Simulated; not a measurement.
# MoSe2 (P6_3/mmc): phonons and vibrational spectra, part 2 of 2

Wanted: phonon frequencies of MoSe2 (P6_3/mmc) and what follows from them.

DFT PBE, scalar-relativistic, plane waves, PAW; PAW set soft_1.

So far. Step 4 (Tight relaxation): The largest force component left is 0.39 meV/Å and the pressure is 0.001 GPa, within the tolerances set. The cell now holds 24.07 Å³/atom. The relaxed cell has a = 3.320, c = 15.126 Å (conventional setting).

The database entry behind the starting cell has ideal inner coordinates that were not refined, so it need not match the best structure at ambient conditions.

**5. Modes at Γ**

The zone centre is the only wavevector solved here; it holds the modes that light can see, as far as symmetry allows. No field response is asked.

The input, input.yaml:

```yaml
crystal:
  lattice:
    - [3.3204468077, 0.0, 0.0]
    - [-1.6602234039, 2.8755912874, 0.0]
    - [0.0, 0.0, 15.1263962717]
  atoms:
    - { symbol: Mo, position: [0.3333333333, 0.6666666667, 0.25] }
    - { symbol: Mo, position: [0.6666666667, 0.3333333333, 0.75] }
    - { symbol: Se, position: [0.3333333333, 0.6666666667, 0.6396807637] }
    - { symbol: Se, position: [0.6666666667, 0.3333333333, 0.1396807637] }
    - { symbol: Se, position: [0.3333333333, 0.6666666667, 0.8603192363] }
    - { symbol: Se, position: [0.6666666667, 0.3333333333, 0.3603192363] }
kpoints:
  mp_grid: { grid: [9, 9, 2] }
hamiltonian:
  xc: pbe
  pseudopotentials: { kind: paw, paw: { folder: soft_1 } }
scf:
  occupations: { method: fixed }
output:
  eigenvalues: true
phonons:
  method: dfpt
```

The run is started by

```bash
dft run input.yaml --threads 4 --pin off --max-ram 15360MiB --backend cpu --events-out ev --progress --plain --runs-dir out
```

Numbers of over 12 decimals in the logs are rounded to 6 here.

The log of the run:

```text
[...]
Crystal: 6 atoms, lattice volume = 144.431 Å³
Basis set: ecut = 420 eV, 2859 PW (Γ), exchange–correlation on 48×48×216 points (8 copies of the dense FFT grid, shifted against one another)
Bands: 56, of which v1, the nominal top of the filled ones, is band 46 counted from 1 (45 counted from 0)
Symmetry: 24 space group operations
k-points: 50 of 162 (irreducible under 2 space group operations, time reversal used)
[...]
SCF iter   1: F=—  HF=-31793.951439 eV  |F-HF|=—  |Δ(HF+E_count)|=         —  Δρ=3.83e-2  dr2=5.37e0  ethr=3.10e-3  ⟨swp⟩=5.0  Hψ=8740  notcnv=0  defer=341
[...]
SCF iter  14: F=-31792.575640 eV  HF=-31792.575640 eV  |F-HF|=1.09e-11  |Δ(HF+E_count)|=  4.00e-11  Δρ=4.43e-8  dr2=4.59e-12  ethr=1.00e-12  ⟨swp⟩=14.1  Hψ=14395  notcnv=0
SCF 1 converged in 14 iterations: F = -31792.575640 eV  dr2 = 4.59e-12
[...]
DFPT response loops at Γ: preconditioner auto → none (the input reference at scf.mixing.eps_inf says where Resta's filter doesn't serve); β = 0.50; Broyden in place of MSR1
SCF converged after 14 iterations
Free energy (F): -31792.575640 eV
[...]
Internal energy: -31792.575640 eV  (E = F + TS)
E sigma→0 (E₀):  -31792.575640 eV
Fermi energy:    8.973978 eV
[...]
--- Band table (eV; the first three rows and the last of 50) ---
  k-point 0: bands = [... 42 lower, 7.8037, 7.8037, 8.4952, 8.9438, 11.7765, 11.7765, 11.7837, 11.7837, ... 6 higher]
  k-point 1: bands = [... 42 lower, 7.8018, 7.8018, 8.7797, 8.7797, 11.7799, 11.7799, 11.7799, 11.7799, ... 6 higher]
  k-point 2: bands = [... 42 lower, 7.8681, 8.1837, 8.4809, 8.8108, 11.3078, 11.3592, 11.4360, 11.5127, ... 6 higher]
  k-point 49: bands = [... 42 lower, 7.5516, 7.5516, 8.3976, 8.3976, 10.7129, 10.7129, 11.1537, 11.1537, ... 6 higher]
--- Phonons (Γ-DFPT): 4 representative perturbations + reference, on 50 of 162 k-points (Σ response iterations 14) ---
  k mesh reduced under 2 symmetry operations, with k and −k counted as one. Each operation leaves every solved perturbation unchanged. A smaller set is not used because it would not reduce the number of displacements times k-points to solve
  ASR residual: 4.266e-5 → 0.000e0 eV/Å²; symmetrization residual: 3.292e-5 eV/Å²
  ASR residual per site (eV/Å²): 1.22e-5 1.22e-5 4.27e-5 4.27e-5 4.27e-5 4.27e-5
  Γ frequencies (cm⁻¹): 0.00 0.00 0.00 5.08 5.08 7.64 162.17 162.17 162.22 162.22 234.78 234.81 277.04 277.04 277.07 277.07 342.38 343.17
  non-analytic LO–TO correction: not included (Born effective charges unavailable; polar crystals: no LO–TO splitting at Γ)
```

Wall time 50 s (4 threads of Arm Neoverse V2, shared host); peak memory 1.5 GiB; 3.2 min of CPU time.

The column dr2 measures how far the density is from self-consistency, as an energy; F and HF (Harris–Foulkes) agree once it is small.

This step gave:

```
sum-rule residual before enforcement                    : 4.27e-5 eV/Å²
point group                                             : 6/mmm
highest optical mode at the zone centre (no LO-TO term) : 343.2 cm⁻¹
lowest optical zone-centre mode                         : 5.08 cm⁻¹
```

Without the LO-TO term. Patterns of degenerate modes are one choice out of their space. Modes at Γ, with each element's share of the kinetic energy:

```csv
mode,frequency (cm⁻¹),symmetry,Mo %,Se %
1,0.0,acoustic,38,62
2,0.0,acoustic,38,62
3,0.0,acoustic,38,62
4,5.1,E2g,38,62
5,5.1,E2g,38,62
6,7.6,B1g,38,62
7,162.2,not assigned,0,100
8,162.2,not assigned,0,100
9,162.2,not assigned,0,100
10,162.2,not assigned,0,100
11,234.8,not assigned,0,100
12,234.8,not assigned,0,100
13,277.0,E1u,62,38
14,277.0,E1u,62,38
15,277.1,E2g,62,38
16,277.1,E2g,62,38
17,342.4,A2u,62,38
18,343.2,B1g,62,38
```

Displacements in mode 9 (162.2 cm⁻¹), the largest set to 1:
```
Mo1  0.00  0.00  0.00
Mo2  0.00  0.00  0.00
Se3  0.03  1.00  0.00
Se4  0.03  1.00  0.00
Se5 -0.03 -1.00  0.00
Se6 -0.03 -1.00  0.00
```

Displacements in mode 18 (343.2 cm⁻¹), the largest set to 1:
```
Mo1  0.00  0.00  1.00
Mo2  0.00  0.00 -1.00
Se3  0.00  0.00  0.61
Se4  0.00  0.00 -0.61
Se5  0.00  0.00  0.61
Se6  0.00  0.00 -0.61
```

Before it was imposed, the acoustic sum rule was missed by 4.3e-5 eV/Å². Small misses are needed for a sound result but don't prove that mesh and cutoff are converged. The lowest optical mode is real, 5.1 cm⁻¹.

**6. Summary of results**

| Item | Value |
| --- | --- |
| space group after relaxation (within 0.01 Å) | P6_3/mmc |
| volume per atom | 24.1 Å³ |
| gap on the k-mesh | 1.43 eV |
| highest optical mode at the zone centre (no LO-TO term) | 343 cm⁻¹ |
| lowest optical zone-centre mode | 5.1 cm⁻¹ |
| imaginary modes at Γ (the only wavevector solved) | none |

In words: The structure is stable against zone-centre distortions, since no mode there is imaginary; other wavevectors were not solved, so zone-boundary instabilities are untested. Without the field, the optical modes at Γ span 5 to 343 cm⁻¹. No dispersion was computed. An optical mode within 15 cm⁻¹ of zero is at the mercy of small errors in the force constants, and even its sign is uncertain. These are harmonic frequencies at zero temperature: anharmonic shifts, linewidths and thermal expansion are left out.

Comparison with the measured values:

| quantity | measured | PBE, PAW; PAW set soft_1 |
| --- | --- | --- |
| lattice constant a (Å) | 3.289 | 3.320 (+1.0 %) |
| lattice constant c (Å) | 12.96 | 15.126 (+16.7 %) |
| band gap (least gap) (eV) | 1.16 | 1.43 (+0.27 eV) |
| Raman mode, E2g(1) (cm⁻¹) | 286.1 | 277 (-3.2 %) |

Measured values from pmc:4941414 (2016), arxiv:2208.02505 (2022) and arxiv:1412.5728 (2014).

Verdict: The lattice constant a is off by +1.0 %: fair agreement. The lattice constant c is off by +16.7 %: a clear miss. The band gap is off by +0.27 eV: fair agreement. An optical gap can lie under the band gap by the exciton's binding. Zero-point and thermal motion shift the measured gap. The Raman mode is off by -3.2 %: fair agreement. The grades are ours: good and fair within 0.7 and 1.5 % for the lattice constant a, 0.8 and 2 % for the lattice constant c and 3 and 7 % for the Raman mode. 1 further measured lines are left out: they lack a usable label, or no computed mode of their label or degeneracy could be paired (by label, or within 15 % without labels). Zero-point motion and thermal expansion (measured at up to 300 K) are not in the computed lattice constants and Raman mode. As a rule both would widen the computed cell, so the excess over experiment is if anything larger than shown.

[Logs are printed without paths, hosts, clocks, repeated set-up lines and the standing remarks that a program may print on its own settings, such as how far it seeks lower states.]

[Hosts, paths, dates, database ids (printed as entryN), source tags and the programs' standing remarks are cut or masked in the printed files.]
